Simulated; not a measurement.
# F_C in SiC (F-43m), charge +2, part 2 of 2

How does the lattice of SiC (F-43m) respond to F_C at charge +2, and which states lie at the filling edge? The model is a cell of 54 host atoms with 1 C taken out and 1 F put in.

Plane-wave PAW DFT, r2SCAN; relaxation and single points of a defect supercell at fixed charge in a uniform background.

So far: Starting point; Geometry, r2SCAN.

## 3. Levels and charges at this geometry

Level of this step: plane-wave PAW DFT, r2SCAN; single point of a charged defect supercell on the structure relaxed with r2SCAN; PAW set soft_1.

This run also reports how far each state near the gap is spread, and the spin density at the nuclei.

The input, qp2_M1.point/input.yaml:

```yaml
crystal:
  checkpoint: "../qp2_M1.relax.run"
  host: checkpoint
total_charge: 2
basis:
  ecutwfc: 500
  xc_grid: 2
hamiltonian:
  xc: r2scan
  pseudopotentials: { kind: paw, paw: { folder: soft_1 } }
kpoints:
  mp_grid: { grid: [2, 2, 2], shift: [0.5, 0.5, 0.5] }
magnetization:
  spin_polarized: true
  initial_magnetization: 1
  spin_locking: { lock_magnetization: hard }
scf:
  occupations: { method: fixed }
  max_iter: 60
output:
  forces: true
  eigenvalues: true
  charged_corrections:
    epsilon: 7.06
    static_epsilon: 10.43
    defect_position: [0.416667, 0.416667, 0.416667]
  eigenstates: { localisation: true }
  populations: true
  efg: {}
checkpoint:
  read: "../qp2_M1.relax.run"
  write: "../qp2_M1.point.run"
  compress: false
  write_wavefunctions: false
  write_every: 100000
```

The run is started by

```
$ dft run input.yaml --threads 4 --pin off --max-ram 7536MiB --backend cpu --events-out ev --progress --plain --runs-dir out
```

Numbers of over 12 decimals in the logs are rounded to 6 here.

Log:

```text
[...]
crystal.checkpoint: the structure is that of <dir>, a `relax` run, at its step 16: its result, under r2scan at a charge of 2 e; 54 atoms read, 0 with a starting moment; crystal.structure_sha256 for this input is
[...]
Crystal: 54 atoms, lattice volume = 558.142 Å³
Basis set: ecut = 500 eV, 14163 PW (Γ), exchange–correlation on 144×144×144 points (8 copies of the dense FFT grid, shifted against one another)
Bands: 163, of which v1, the nominal top of the filled ones, is band 109 counted from 1 (108 counted from 0)
Symmetry: 1 space group operations
[...]
k-points: 4 of 8 (time reversal used)
[...]
Stability of the state it starts from, as read at its close in the collinear treatment: not read, because the mixer in use, unlike msr1, does not test its closes by its own steps (another_mixer); its run was given moments
Starting moments: Σ|m| = 1 μB on 54 of 54 sites; this step starts from the density that it was given
[...]
SCF iter   1: F=—  HF=-24641.678045 eV  |F-HF|=—  |Δ(HF+E_count)|=         —  Δρ=9.78e-7 (↑9.78e-7 ↓9.77e-7)  dr2=6.81e-9  dr2_τ=2.61e-10  dr2_m=2.76e-12  M=1.000 μB ∫|m|=1.135 μB  β_m=1.20  ethr=9.96e-12  ⟨swp⟩=3.0  Hψ=3052  notcnv=0
[...]
SCF iter   2: F=-24641.678045 eV  HF=-24641.678045 eV  |F-HF|=2.11e-9  |Δ(HF+E_count)|=   1.80e-9  Δρ=7.19e-7 (↑7.19e-7 ↓7.17e-7)  dr2=3.92e-9  dr2_τ=1.39e-10  dr2_m=6.48e-13  M=1.000 μB ∫|m|=1.135 μB  ethr=3.14e-12  ⟨swp⟩=2.0  Hψ=2026  notcnv=0
SCF 1 converged in 2 iterations: F = -24641.678045 eV  dr2 = 3.92e-9
[...]
this state was not tested for a lower state beside it, because the mixer in use, unlike msr1, does not test its closes by its own steps (another_mixer; see scf.mixing.algorithm and scf.lower_state_search)
SCF converged after 2 iterations
Magnetization: 1.0000 μB (109.0000 up, 108.0000 down)
Absolute magnetization: 1.1379 μB (∫|ρ↑−ρ↓|, with the PAW one-centre terms)
[...]
Per-site moments (μB) at R_I (Å): [(0.000975253, 0.776663), (0.0024646, 0.775593), (0.00500431, 0.775593), [... 51 left out ...]
Free energy (F): -24641.678045 eV
[...]
Internal energy: -24641.678045 eV  (E = F + TS)
E sigma→0 (E₀):  -24641.678045 eV
Fermi energy:    10.858776 (↑ 10.858776, ↓ 9.162628) eV
[...]
--- Forces (eV/Å), atoms counted from 1 ---
  atom   1  Si    -0.00035878    -0.00078843    -0.00041007
  atom   2  C     -0.00000459     0.00033298     0.00016433
  [... 7 atoms left out ...]
  atom  10  C     -0.00908088     0.00473868     0.00548191
  [... 11 atoms left out ...]
  atom  22  C      0.00467511    -0.00831504     0.00511563
  [... 1 atom left out ...]
  atom  24  C      0.00334744    -0.00440587     0.00775258
  [... 1 atom left out ...]
  atom  26  C      0.00264154     0.00255316    -0.00286819
  atom  27  Si     0.00289300     0.00355187    -0.01195958
  atom  28  F      0.00304254     0.00378429     0.00123234
  atom  29  Si    -0.00241044     0.00205832    -0.00891452
  [... 3 atoms left out ...]
  atom  33  Si    -0.00404378     0.00117020    -0.00490946
  [... 10 atoms left out ...]
  atom  44  C     -0.00625916    -0.00217386     0.00463889
  atom  45  Si     0.00270232    -0.00393410    -0.00836582
  [... 9 atoms left out ...]
  max |Σ_I F_I| component: 3.50e-3 eV/Å
--- PAW observables at the nuclei: V_zz in 10²¹ V/m², potentials from the cell's mean, atoms counted from 1 ---
  [... 18 lines on atoms farther from the defect left out ...]
  atom  10  C  V_zz =    -0.647374   η = 0.3207   by run symmetry: allowed
            electrostatic potential = -418.281295 V   contact ρ = 865.608006 e/Å³   contact ρ_s (e/Å³): all electrons +0.045205, valence +0.041604
  [... 22 lines on atoms farther from the defect left out ...]
  atom  22  C  V_zz =    -0.647830   η = 0.3219   by run symmetry: allowed
[...]
atom  24  C  V_zz =    -0.339029   η = 0.2636   by run symmetry: allowed
[...]
atom  26  C  V_zz =    -0.717265   η = 0.5460   by run symmetry: allowed
[...]
atom  27  Si V_zz =   +11.657108   η = 0.0039   by run symmetry: allowed
[...]
atom  28  F  V_zz =    +7.289405   η = 0.0331   by run symmetry: allowed
[...]
atom  29  Si V_zz =   +10.804523   η = 0.0109   by run symmetry: allowed
[...]
atom  33  Si V_zz =   +11.328700   η = 0.0068   by run symmetry: allowed
[...]
atom  44  C  V_zz =    -0.690126   η = 0.4853   by run symmetry: allowed
[...]
atom  45  Si V_zz =   +11.308118   η = 0.0069   by run symmetry: allowed
[...]
--- Charged-cell corrections in eV (Makov–Payne, q = +2.000 e, ε = 7.060 of the electrons, 10.430 with the ions) ---
[...]
E_corr1          = +1.430985  (monopole, q²α_M/2εL)
  F Makov-Payne    = n/a  (the rows are of the electrons' constant alone; dft place-levels tells what screens the charge)
[...]
--- Band table (eV; the first three rows and the last of 8) ---
[...]
[... further k-points left out ...]
--- Löwdin populations: 54 sites ---
  site symbol       q [e]    m [muB]
     0     Si      2.9223     0.0044
     1      C      4.9573     0.0057
  [... 7 atoms left out ...]
     9      C      4.9437     0.0004
  [... 11 atoms left out ...]
    21      C      4.9437     0.0004
  [... 1 atom left out ...]
    23      C      4.9590     0.0051
  [... 1 atom left out ...]
    25      C      4.9410    -0.0023
    26     Si      2.9027     0.1688
    27      F      7.4145     0.0247
    28     Si      2.7719     0.0664
  [... 3 atoms left out ...]
    32     Si      2.9150     0.1845
  [... 10 atoms left out ...]
    43      C      4.9403    -0.0038
    44     Si      2.9158     0.1856
  [... 9 atoms left out ...]
  spilling = 0.010172 (of n_electrons = 217.000000)
```

Elapsed: 50 s, on 4 threads of Intel Xeon Platinum 8259CL at 2.50GHz (Skylake/Cascade Lake), shared host; peak memory 2.8 GiB.

From eigenstates.tsv, first k-point; energies on the run's zero. The participation number counts the atoms that a state is spread over, of 54; bands count from 0.

| spin | band | energy (eV) | occupation | participation | largest share on | share |
| --- | --- | --- | --- | --- | --- | --- |
| down | 102 | 8.483 | 1.00 | 38.1 | C32 | 0.04 |
| down | 103 | 8.571 | 1.00 | 30.8 | C54 | 0.06 |
| down | 104 | 8.640 | 1.00 | 39.3 | C6 | 0.05 |
| down | 105 | 8.645 | 1.00 | 39.2 | C18 | 0.04 |
| down | 106 | 9.162 | 1.00 | 32.6 | C18 | 0.05 |
| down | 107 | 9.163 | 1.00 | 32.3 | C42 | 0.05 |
| down | 108 | 10.945 | 0.00 | 18.1 | Si45 | 0.11 |
| down | 109 | 12.090 | 0.00 | 37.3 | Si45 | 0.06 |
| down | 110 | 12.216 | 0.00 | 43.3 | Si27 | 0.05 |
| down | 111 | 12.406 | 0.00 | 30.9 | Si27 | 0.10 |
| down | 112 | 12.799 | 0.00 | 45.7 | Si27 | 0.05 |
| up | 103 | 8.559 | 1.00 | 30.4 | C54 | 0.06 |
| up | 104 | 8.632 | 1.00 | 39.1 | C6 | 0.05 |
| up | 105 | 8.634 | 1.00 | 38.7 | C18 | 0.04 |
| up | 106 | 9.152 | 1.00 | 32.0 | C18 | 0.05 |
| up | 107 | 9.153 | 1.00 | 32.4 | C18 | 0.05 |
| up | 108 | 10.556 | 1.00 | 16.8 | Si45 | 0.12 |
| up | 109 | 11.891 | 0.00 | 30.8 | Si45 | 0.08 |
| up | 110 | 12.017 | 0.00 | 24.5 | Si27 | 0.14 |
| up | 111 | 12.255 | 0.00 | 39.9 | Si27 | 0.06 |
| up | 112 | 12.702 | 0.00 | 46.9 | Si27 | 0.04 |
| up | 113 | 12.815 | 0.00 | 41.7 | Si33 | 0.05 |

Under r2SCAN at the first k-point of a 2×2×2 shifted mesh, the highest filled state is spin up, spread over 17 of 54 atoms, and the lowest empty one, 0.39 eV above it, is spin down, spread over 18 of 54 atoms.

Löwdin populations of the atoms near the centre, and their excess over far atoms of the same element, which can also hold differences between inequivalent host sites (the log counts sites from 0):

| atom | distance from the centre (Å) | electrons | excess |
| --- | --- | --- | --- |
| F28 | 0.27 | 7.414 | - |
| Si29 | 2.09 | 2.772 | -0.151 |
| Si27 | 2.19 | 2.903 | -0.020 |
| Si45 | 2.20 | 2.916 | -0.007 |
| Si33 | 2.20 | 2.915 | -0.008 |
| C26 | 3.08 | 4.941 | -0.016 |
| C22 | 3.08 | 4.944 | -0.013 |
| C24 | 3.08 | 4.959 | 0.002 |

The atoms' spheres hold 0.20 of the 1 μB, none over 0.04 μB.

Contact couplings A = (2/3) μ0 ge μB gN μN ρs / (2S h), for each element's most abundant magnetic isotope:

| atom | isotope | distance from the centre (Å) | contact spin density (e/Å³) | A (MHz) |
| --- | --- | --- | --- | --- |
| F28 | 19F | 0.27 | 2.81 | 1754.4 |
| Si45 | 29Si | 2.20 | 0.598 | -78.7 |
| Si33 | 29Si | 2.20 | 0.595 | -78.3 |
| Si27 | 29Si | 2.19 | 0.530 | -69.8 |
| Si29 | 29Si | 2.09 | 0.207 | -27.3 |
| Si3 | 29Si | 4.75 | 0.182 | -23.9 |
| Si9 | 29Si | 4.75 | 0.151 | -19.8 |
| Si21 | 29Si | 4.75 | 0.150 | -19.7 |
| Si7 | 29Si | 4.75 | 0.113 | -14.9 |
| Si19 | 29Si | 4.74 | 0.113 | -14.9 |

From the caveats of place-levels on the r2SCAN run of this state at a 2×2×2 shifted mesh, each cut to its opening words:

- charge +2 (1 μB): it parts from the run at its places by a charge that spreads by about 2 Å along one vector (1.3 Å or more is wide), by its potential at epsilon 7.06, taken for [...]
- charge +2 (1 μB): its alignment with the host at atomic sites is doubtful: the mean over the far sites moves by -0.2623 eV from their farther parts to their nearer, more than [...]
- charge +2 (1 μB): flagged: stability check not made

## 4. Summary of results

```json
{"charge": "+2", "total moment": "1.00 μB, locked in the input", "energy gained in the first finished relaxation of this state as set up": "4.95 eV, from the randomly displaced start", "largest displacement from the ideal sites": "0.31 Å", "neighbours of F28": "Si 1.81, Si 2.29, Si 2.31, Si 2.31, C 2.86, C 2.86, C 2.87 Å", "correction by place-levels, image charge and alignment (r2SCAN)": "0.79 eV", "move of F28 off its site": "0.27 Å", "highest filled state at the first k-point": "spin up, spread over 17 of 54 atoms", "lowest empty state at the first k-point": "0.39 eV above it, spin down, spread over 18 of 54 atoms", "largest contact hyperfine coupling": "1754 MHz (19F, F28)"}
```

At charge +2 the cell relaxes by 4.95 eV from its start (a figure that depends in part on that start) in its first finished relaxation; after the last one (r2SCAN) atoms stand up to 0.31 Å from the ideal sites; at the first k-point the highest filled state is spread over 17 of 54 atoms and the lowest empty one lies 0.39 eV above it. place-levels (r2SCAN) holds charge +2 at 1 μB, and puts (+2/+1) at 0.98 eV above the valence top, with a gap of 1.71 eV. The energy fell by 4.951 eV from the randomly displaced start; against the sites as typed, Si45 ends farthest off, by 0.31 Å, once the mean shift is taken out. Against a neutral run at the same places, place-levels reads the difference in charge as wide (1.99 Å where it is widest against the cell, wide from 1.31 Å); the carrier so read can be that of either run. What this leaves open: r2SCAN makes the gap too small and tends to spread out bound carriers.

[Logs are printed without paths, hosts, clocks, repeated set-up lines and the standing remarks that a program may print on its own settings, such as how far it seeks lower states.]

[Hosts, paths, dates, database ids (printed as entryN), source tags and the programs' standing remarks are cut or masked in the printed files.]

[A defect's name tells the site on which it was built; relaxed atoms can leave that site.]

[For some hosts the program warned that the k-mesh of the response run may be too coarse for force constants and the static dielectric constant; such warnings are not shown here.]
